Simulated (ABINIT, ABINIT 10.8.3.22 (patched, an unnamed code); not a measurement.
# How the form of the self-energy moves the gap of MgS (Niningerite)

Wanted: the gap of MgS (Niningerite) under several approximations, with cost.

Program: ABINIT 10.8.3.22 (patched build). Level of theory: LDA and many-body steps on it, plane waves. Results are calculated unless marked as measured.

### Step 1. The starting structure

The structure is cubic, space group Fm-3m (No. 225). Conventional cell: a = 5.203 Å, b = 5.203 Å, c = 5.203 Å, α = 90.00°, β = 90.00°, γ = 90.00°. Mg has 6 S at 2.60 Å nearest. Nearest to S lie 6 Mg at 2.60 Å. Farther neighbours and most contacts between anions are not listed.

The cell and positions come from the Crystallography Open Database and are kept as given unless a step says otherwise.

### Step 2. Empty states on the mesh, 4×4×4 mesh, 123 bands

This step: ABINIT 10.8.3.22 (patched build); DFT, LDA, plane waves, norm-conserving pseudopotentials.

The sums over transitions need many empty states on a uniform mesh; this step solves for them.

run.abi reads:

```
acell 3*1.0 Angstrom
rprim 
  0.000000000000 2.601650000000 2.601650000000
  2.601650000000 0.000000000000 2.601650000000
  2.601650000000 2.601650000000 0.000000000000
ntypat 2
znucl 12 16
natom 2
typat 1 2
xred 
  0.000000000000 0.000000000000 0.000000000000
  0.500000000000 0.500000000000 0.500000000000
pp_dirpath "pseudos"
pseudos "Mg.upf, S.upf"
ecut 38
ngkpt 4 4 4
nshiftk 1
shiftk 0 0 0
kptopt 1
chksymbreak 0
iscf -2
irdden 1
istwfk *1
nband 123
nbdbuf 10
tolwfr 1e-09
nstep 60
prtvol 0
indata_prefix "in"
outdata_prefix "out"
tmpdata_prefix "tmp"
```

On the command line:

```
abinit run.abi > log
```

Numbers of over 12 decimals in the logs are rounded to 6 here.

The log of the run:

```text
.Version 10.8.3.22 of ABINIT. v10.8.2 released Aug 2026.

 Symmetries : space group Fm -3 m (#225); Bravais cF (face-center cubic)
[... echo of the input left out ...]
== DATASET  1 ==================================================================
-   mpi_nproc: 1, omp_nthreads: -1 (-1 if OMP is not activated)

--- !DatasetInfo
iteration_state: {dtset: 1, }
dimensions: {natom: 2, nkpt: 8, mband: 123, nsppol: 1, nspinor: 1, nspden: 1, mpw: 2698, }
cutoff_energies: {ecut:  38.0, pawecutdg:  -1.0, }
[...]
3.81186    3.81186    3.87193    3.87193    3.91340    3.91340    3.91340    3.94268
   4.04430    4.04430    4.04430    4.10648    4.23026    4.23026    4.30720    4.30720
   4.30720    4.37318    4.45227
 prteigrs : prtvol=0 or 1, do not print more k-points.

== END DATASET(S) ==============================================================
================================================================================

 -outvars: echo values of variables after computation  --------
            nband         123
             nkpt           8
          spgroup         225
 [... the other variables as echoed above ...]

 Calculation completed.
```

It took 46 s on 1 MPI rank of Arm Neoverse V2, shared host; peak memory 0.1 GiB.

This step gave:

```
gap                                                           : 2.559 eV
k of the valence top                                          : 0, 0, 0
k of the conduction bottom                                    : 0.5, 0.5, 0
least direct gap                                              : 3.476 eV
k points computed                                             : 8
lowest point of the top converged band, above the valence top : 105.9271 eV
```

On this mesh the gap is 2.559 eV.

The density comes from a self-consistent run that is not shown.

### Step 3. Screening, 4×4×4 mesh, 50 bands, screening to 141.5 eV

The RPA dielectric matrix is built and inverted for each q.

This step: RPA screening on LDA, plane waves, norm-conserving pseudopotentials.

run.abi, as its differences from that of step 2:

```diff
@@ -20,10 +20,11 @@
 chksymbreak 0
-iscf -2
-irdden 1
 istwfk *1
-nband 123
-nbdbuf 10
-tolwfr 1e-09
-nstep 60
-prtvol 0
+occopt 1
+irdwfk 1
+optdriver 3
+nband 50
+ecuteps 5.2
+inclvkb 2
+awtr 1
+symchi 1
 indata_prefix "in"
```

On the command line:

```
abinit run.abi > log
```

The log of the run:

```text
.Version 10.8.3.22 of ABINIT. v10.8.2 released Aug 2026.

 Symmetries : space group Fm -3 m (#225); Bravais cF (face-center cubic)
[... echo of the input left out ...]
== DATASET  1 ==================================================================
-   mpi_nproc: 1, omp_nthreads: -1 (-1 if OMP is not activated)

--- !DatasetInfo
iteration_state: {dtset: 1, }
dimensions: {natom: 2, nkpt: 8, mband: 50, nsppol: 1, nspinor: 1, nspden: 1, mpw: 2698, }
cutoff_energies: {ecut:  38.0, pawecutdg:  -1.0, }
electrons: {nelect:   1.60000000E+01, charge:   0.00000000E+00, occopt:   1.00000000E+00, tsmear:   1.00000000E-02, }

 SCREENING: Calculation of the susceptibility and dielectric matrices

 Based on a program developped by R.W. Godby, V. Olevano, G. Onida, and L. Reining.
 Incorporated in ABINIT by V. Olevano, G.-M. Rignanese, and M. Torrent.
.Using double precision arithmetic ; gwpc =  8

[... cell and pseudopotentials left out ...]
--------------------------------------------------------------------------------

 ==== K-mesh for the wavefunctions ====
 Number of points in the irreducible wedge :     8
[... list of points left out ...]
 Together with 48 symmetry operations and time-reversal symmetry
 yields    64 points in the full Brillouin Zone.

 ==== Q-mesh for the screening function ====
 Number of points in the irreducible wedge :     8
[... list of points left out ...]
 Together with 48 symmetry operations and time-reversal symmetry
 yields    64 points in the full Brillouin Zone.

 setmesh: FFT mesh size selected  =    27x   27x   27
          total number of points  =        19683

 vcoul_init : cutoff-mode = AUXILIARY_FUNCTION
 q-points for optical limit:   1
     1)      0.000010    0.000020    0.000030

- screening: taking advantage of time-reversal symmetry
- Maximum band index for partially occupied states nbvw = 8
- Remaining bands to be divided among processors   nbcw = 42
- Number of bands treated by each node ~42

 Number of electrons calculated from density =   16.0000; Expected =   16.0000
 average of density, n =  0.067320
 r_s =    1.5249
 omega_plasma =   25.0282 [eV]

 calculating chi0 at frequencies [eV] :
  1    0.000000E+00    0.000000E+00
  2    0.000000E+00    2.502816E+01

--------------------------------------------------------------------------------
  q-point number  1        q = ( 0.000000, 0.000000, 0.000000) [r.l.u.]
--------------------------------------------------------------------------------
[... chi0 elements left out ...]
 For q-point:  0.000010 0.000020 0.000030
  dielectric constant =   6.5251
  dielectric constant without local fields =   7.5165

  Average fulfillment of the sum rule on Im[epsilon] for q-point    1 :     48.43  [%]
[... wings left out ...]
  q-point number  2        q = ( 0.250000, 0.000000, 0.000000) [r.l.u.]
--------------------------------------------------------------------------------
[... chi0 elements left out ...]
  Average fulfillment of the sum rule on Im[epsilon] for q-point    2 :     58.71  [%]

 [... 6 further q-points ...]
```

Elapsed: 15 s, on 1 MPI rank; peak memory 0.21 GiB.

This step gave:

```
ε∞ with local fields, on this mesh, along the program's q direction : 6.525
the same without local fields                                       : 7.516
plasma frequency                                                    : 25.03 eV
plane waves in the screening matrix                                 : 137
```

Local fields lower ε∞ by 13 %. On a Γ-centred mesh this coarse the value itself is usually too large, while a short band sum pulls it down.

### Step 4. G0W0, Godby-Needs plasmon pole

The self-energy is evaluated for the states that the input lists, and the levels follow from it, in one-shot runs by the linearised quasiparticle equation.

This step: G0W0 on LDA, plane waves, norm-conserving pseudopotentials.

run.abi, as its differences from that of step 3:

```diff
@@ -23,8 +23,17 @@
 irdwfk 1
-optdriver 3
+optdriver 4
 nband 50
+gwcalctyp 0
+ecutsigx 38
+symsigma 1
+nkptgw 2
+kptgw 
+  0.0000000000 0.0000000000 0.0000000000
+  0.5000000000 0.5000000000 0.0000000000
+bdgw 
+  6 12
+  7 10
 ecuteps 5.2
-inclvkb 2
-awtr 1
-symchi 1
+irdscr 1
+ppmodel 1
 indata_prefix "in"
```

On the command line:

```
abinit run.abi > log
```

The log of the run:

```text
.Version 10.8.3.22 of ABINIT. v10.8.2 released Aug 2026.

 Symmetries : space group Fm -3 m (#225); Bravais cF (face-center cubic)
[... echo of the input left out ...]
== DATASET  1 ==================================================================
-   mpi_nproc: 1, omp_nthreads: -1 (-1 if OMP is not activated)

--- !DatasetInfo
iteration_state: {dtset: 1, }
dimensions: {natom: 2, nkpt: 8, mband: 50, nsppol: 1, nspinor: 1, nspden: 1, mpw: 2698, }
cutoff_energies: {ecut:  38.0, pawecutdg:  -1.0, }
electrons: {nelect:   1.60000000E+01, charge:   0.00000000E+00, occopt:   1.00000000E+00, tsmear:   1.00000000E-02, }

 SIGMA: Calculation of the GW corrections

 Based on a program developped by R.W. Godby, V. Olevano, G. Onida, and L. Reining.
 Incorporated in ABINIT by V. Olevano, G.-M. Rignanese, and M. Torrent.
.Using double precision arithmetic ; gwpc =  8

[... cell and pseudopotentials left out ...]
--------------------------------------------------------------------------------

 ==== K-mesh for the wavefunctions ====
 Number of points in the irreducible wedge :     8
[... list of points left out ...]
 Together with 48 symmetry operations and time-reversal symmetry
 yields    64 points in the full Brillouin Zone.

 ==== Q-mesh for screening function ====
 Number of points in the irreducible wedge :     8
[... list of points left out ...]
 Together with 48 symmetry operations and time-reversal symmetry
 yields    64 points in the full Brillouin Zone.

 vcoul_init : cutoff-mode = AUXILIARY_FUNCTION
 q-points for optical limit:   1
     1)      0.000010    0.000020    0.000030
 setmesh: FFT mesh size selected  =    40x   40x   40
          total number of points  =        64000

 Number of electrons calculated from density =   16.0000; Expected =   16.0000
 average of density, n =  0.067320
 r_s =    1.5249
 omega_plasma =   25.0282 [eV]

 === KS Band Gaps ===
  >>>> For spin  1
   Minimum direct gap =   3.4763 [eV], located at k-point      :   0.0000  0.0000  0.0000
   Fundamental gap    =   2.5588 [eV], Top of valence bands at :   0.0000  0.0000  0.0000
                                       Bottom of conduction at :   0.5000  0.5000  0.0000
 SIGMA fundamental parameters:
 PLASMON POLE MODEL  1
 number of plane-waves for SigmaX                 2685
 number of plane-waves for SigmaC and W            137
 number of plane-waves for wavefunctions          2685
 number of bands                                    50
 number of independent spin polarizations            1
 number of spinorial components                      1
 number of k-points in IBZ                           8
 number of q-points in IBZ                           8
 number of symmetry operations                      48
 number of k-points in BZ                           64
 number of q-points in BZ                           64
 number of frequencies for dSigma/dE                 9
 frequency step for dSigma/dE [eV]                0.25
 number of omega for Sigma on real axis              0
 max omega for Sigma on real axis  [eV]           0.00
 zcut for avoiding poles [eV]                     0.10

 EPSILON^-1 parameters (SCR file):
 dimension of the eps^-1 matrix on file            137
 dimension of the eps^-1 matrix used               137
 number of plane-waves for wavefunctions          2685
 number of bands                                    50
 number of q-points in IBZ                           8
 number of frequencies                               2
 number of real frequencies                          1
 number of imag frequencies                          1

 matrix elements of self-energy operator (all in [eV])

 Perturbative Calculation

--- !SelfEnergy_ee
iteration_state: {dtset: 1, }
kpoint     : [   0.000,    0.000,    0.000, ]
spin       : 1
KS_gap     :    3.476
QP_gap     :    5.109
Delta_QP_KS:    1.633
data: !SigmaeeData |
     Band     E0 <VxcDFT>   SigX SigC(E0)      Z dSigC/dE  Sig(E)    E-E0       E
        6   4.124 -13.284 -16.382   2.080   0.783  -0.277 -14.081  -0.797   3.327
        7   4.124 -13.284 -16.382   2.080   0.783  -0.277 -14.081  -0.797   3.327
        8   4.124 -13.284 -16.382   2.080   0.783  -0.277 -14.081  -0.797   3.327
        9   7.600 -11.356  -6.443  -3.879   0.809  -0.237 -10.521   0.836   8.436
       10  11.957  -9.766  -4.442  -4.155   0.810  -0.234  -8.818   0.948  12.904
       11  11.957  -9.766  -4.442  -4.155   0.810  -0.234  -8.818   0.948  12.904
       12  11.957  -9.766  -4.442  -4.155   0.810  -0.234  -8.818   0.948  12.904

--- !SelfEnergy_ee
iteration_state: {dtset: 1, }
kpoint     : [   0.500,    0.500,    0.000, ]
spin       : 1
KS_gap     :    4.261
QP_gap     :    6.079
Delta_QP_KS:    1.818
data: !SigmaeeData |
     Band     E0 <VxcDFT>   SigX SigC(E0)      Z dSigC/dE  Sig(E)    E-E0       E
        7   2.422 -12.459 -16.032   2.452   0.778  -0.285 -13.332  -0.872   1.550
        8   2.422 -12.459 -16.032   2.452   0.778  -0.285 -13.332  -0.872   1.550
        9   6.683 -10.852  -6.192  -3.503   0.817  -0.224  -9.906   0.946   7.629
       10   8.392  -8.957  -4.414  -3.654   0.821  -0.217  -8.227   0.730   9.121

== END DATASET(S) ==============================================================
================================================================================

 -outvars: echo values of variables after computation  --------
           etotal      0.0000000000E+00
            nband          50
             nkpt           8
          spgroup         225
 [... the other variables as echoed above ...]

 Calculation completed.
```

Elapsed: 6.5 s, on 1 MPI rank; peak memory 0.22 GiB.

Numbers from this step:

* G0W0 gap on the points computed: 4.302 eV
* starting gap on the mesh: 2.559 eV
* k of the valence top: 0, 0, 0
* k of the conduction bottom: 0.5, 0.5, 0
* Z at the valence top: 0.783
* Z at the conduction bottom: 0.817
* least direct G0W0 gap on the computed points: 5.109 eV

The gap on the mesh goes from 2.56 eV to 4.30 eV, a correction of +1.74 eV.

### Step 5. G0W0, von der Linden-Horsch plasmon pole

run.abi, as its differences from that of step 4:

```diff
@@ -37,3 +37,3 @@
 irdscr 1
-ppmodel 1
+ppmodel 3
 indata_prefix "in"
```

On the command line:

```
abinit run.abi > log
```

The log of the run:

```text
.Version 10.8.3.22 of ABINIT. v10.8.2 released Aug 2026.

 Symmetries : space group Fm -3 m (#225); Bravais cF (face-center cubic)
[... echo of the input left out ...]
== DATASET  1 ==================================================================
-   mpi_nproc: 1, omp_nthreads: -1 (-1 if OMP is not activated)

--- !DatasetInfo
iteration_state: {dtset: 1, }
dimensions: {natom: 2, nkpt: 8, mband: 50, nsppol: 1, nspinor: 1, nspden: 1, mpw: 2698, }
cutoff_energies: {ecut:  38.0, pawecutdg:  -1.0, }
electrons: {nelect:   1.60000000E+01, charge:   0.00000000E+00, occopt:   1.00000000E+00, tsmear:   1.00000000E-02, }

 SIGMA: Calculation of the GW corrections

 Based on a program developped by R.W. Godby, V. Olevano, G. Onida, and L. Reining.
 Incorporated in ABINIT by V. Olevano, G.-M. Rignanese, and M. Torrent.
.Using double precision arithmetic ; gwpc =  8

[... cell and pseudopotentials left out ...]
--------------------------------------------------------------------------------

 ==== K-mesh for the wavefunctions ====
 Number of points in the irreducible wedge :     8
[... list of points left out ...]
 Together with 48 symmetry operations and time-reversal symmetry
 yields    64 points in the full Brillouin Zone.

 ==== Q-mesh for screening function ====
 Number of points in the irreducible wedge :     8
[... list of points left out ...]
 Together with 48 symmetry operations and time-reversal symmetry
 yields    64 points in the full Brillouin Zone.

 vcoul_init : cutoff-mode = AUXILIARY_FUNCTION
 q-points for optical limit:   1
     1)      0.000010    0.000020    0.000030
 setmesh: FFT mesh size selected  =    40x   40x   40
          total number of points  =        64000

 Number of electrons calculated from density =   16.0000; Expected =   16.0000
[...]
number of omega for Sigma on real axis              0
 max omega for Sigma on real axis  [eV]           0.00
 zcut for avoiding poles [eV]                     0.10

 EPSILON^-1 parameters (SCR file):
 dimension of the eps^-1 matrix on file            137
 dimension of the eps^-1 matrix used               137
 number of plane-waves for wavefunctions          2685
 number of bands                                    50
 number of q-points in IBZ                           8
 number of frequencies                               2
 number of real frequencies                          1
 number of imag frequencies                          1

 matrix elements of self-energy operator (all in [eV])

 Perturbative Calculation

--- !SelfEnergy_ee
iteration_state: {dtset: 1, }
kpoint     : [   0.000,    0.000,    0.000, ]
spin       : 1
KS_gap     :    3.476
QP_gap     :    5.176
Delta_QP_KS:    1.700
data: !SigmaeeData |
     Band     E0 <VxcDFT>   SigX SigC(E0)      Z dSigC/dE  Sig(E)    E-E0       E
        6   4.124 -13.284 -16.382   1.791   0.832  -0.202 -14.371  -1.087   3.037
        7   4.124 -13.284 -16.382   1.791   0.832  -0.202 -14.371  -1.087   3.037
        8   4.124 -13.284 -16.382   1.791   0.832  -0.202 -14.371  -1.087   3.037
[...]
--- !SelfEnergy_ee
iteration_state: {dtset: 1, }
kpoint     : [   0.500,    0.500,    0.000, ]
spin       : 1
KS_gap     :    4.261
QP_gap     :    6.202
Delta_QP_KS:    1.941
data: !SigmaeeData |
     Band     E0 <VxcDFT>   SigX SigC(E0)      Z dSigC/dE  Sig(E)    E-E0       E
[...]
9   6.683 -10.852  -6.192  -3.843   0.864  -0.158 -10.146   0.705   7.388
       10   8.392  -8.957  -4.414  -4.026   0.868  -0.153  -8.509   0.448   8.840

== END DATASET(S) ==============================================================
================================================================================

 -outvars: echo values of variables after computation  --------
           etotal      0.0000000000E+00
            nband          50
             nkpt           8
          spgroup         225
 [... the other variables as echoed above ...]

 Calculation completed.
```

Elapsed: 3.9 s, on 1 MPI rank; peak memory 0.22 GiB.

Numbers from this step:

- G0W0 gap on the points computed: 4.351 eV
- starting gap on the mesh: 2.559 eV
- k of the valence top: 0, 0, 0
- k of the conduction bottom: 0.5, 0.5, 0
- Z at the valence top: 0.832
- Z at the conduction bottom: 0.864
- least direct G0W0 gap on the computed points: 5.176 eV

Against G0W0 in ABINIT (4×4×4 mesh, 50 bands, screening to 141.5 eV, Godby-Needs plasmon pole), the gap moves by +0.049 eV.

### Step 6. G0W0, Hybertsen-Louie plasmon pole

run.abi, as its differences from that of step 5:

```diff
@@ -37,3 +37,3 @@
 irdscr 1
-ppmodel 3
+ppmodel 2
 indata_prefix "in"
```

On the command line:

```
abinit run.abi > log
```

The log of the run:

```text
.Version 10.8.3.22 of ABINIT. v10.8.2 released Aug 2026.

 Symmetries : space group Fm -3 m (#225); Bravais cF (face-center cubic)
[... echo of the input left out ...]
== DATASET  1 ==================================================================
-   mpi_nproc: 1, omp_nthreads: -1 (-1 if OMP is not activated)

--- !DatasetInfo
iteration_state: {dtset: 1, }
dimensions: {natom: 2, nkpt: 8, mband: 50, nsppol: 1, nspinor: 1, nspden: 1, mpw: 2698, }
cutoff_energies: {ecut:  38.0, pawecutdg:  -1.0, }
[...]
Band     E0 <VxcDFT>   SigX SigC(E0)      Z dSigC/dE  Sig(E)    E-E0       E
[...]
9   6.683 -10.852  -6.192  -4.300   0.858  -0.165 -10.543   0.309   6.991
       10   8.392  -8.957  -4.414  -4.052   0.865  -0.156  -8.532   0.425   8.817

== END DATASET(S) ==============================================================
================================================================================

 -outvars: echo values of variables after computation  --------
           etotal      0.0000000000E+00
            nband          50
             nkpt           8
          spgroup         225
 [... the other variables as echoed above ...]

 Calculation completed.
```

Wall time 6.3 s (1 MPI rank); peak memory 0.22 GiB.

Numbers from this step:

```
G0W0 gap on the points computed              : 3.844 eV
starting gap on the mesh                     : 2.559 eV
k of the valence top                         : 0, 0, 0
k of the conduction bottom                   : 0.5, 0.5, 0
least direct G0W0 gap on the computed points : 4.893 eV
```

Against G0W0 in ABINIT (4×4×4 mesh, 50 bands, screening to 141.5 eV, Godby-Needs plasmon pole), the gap moves by −0.458 eV.

[end of part 1 of 2]

[Paths, hosts, dates, memory and timing lines, banners, echoed tables and standing remarks are left out of the program output.]

[Logs are printed without paths, hosts, clocks, repeated set-up lines and the standing remarks that a program may print on its own settings, such as how far it seeks lower states.]

[Runs of the session that timed out or met a known fault of the program may be left out.]

[Hosts, paths, dates, database ids (printed as entryN), source tags and the programs' standing remarks are cut or masked in the printed files.]

[G0W0 gaps are taken among the corrected bands and points alone; a level outside them can change the order at an edge.]

[Where the unnamed code stands beside ABINIT at settings called matched, ABINIT's density can come from a denser mesh and the files from another edition; pairs whose starting gaps differed by over 0.03 eV were left out, so agreement reads better than it is.]
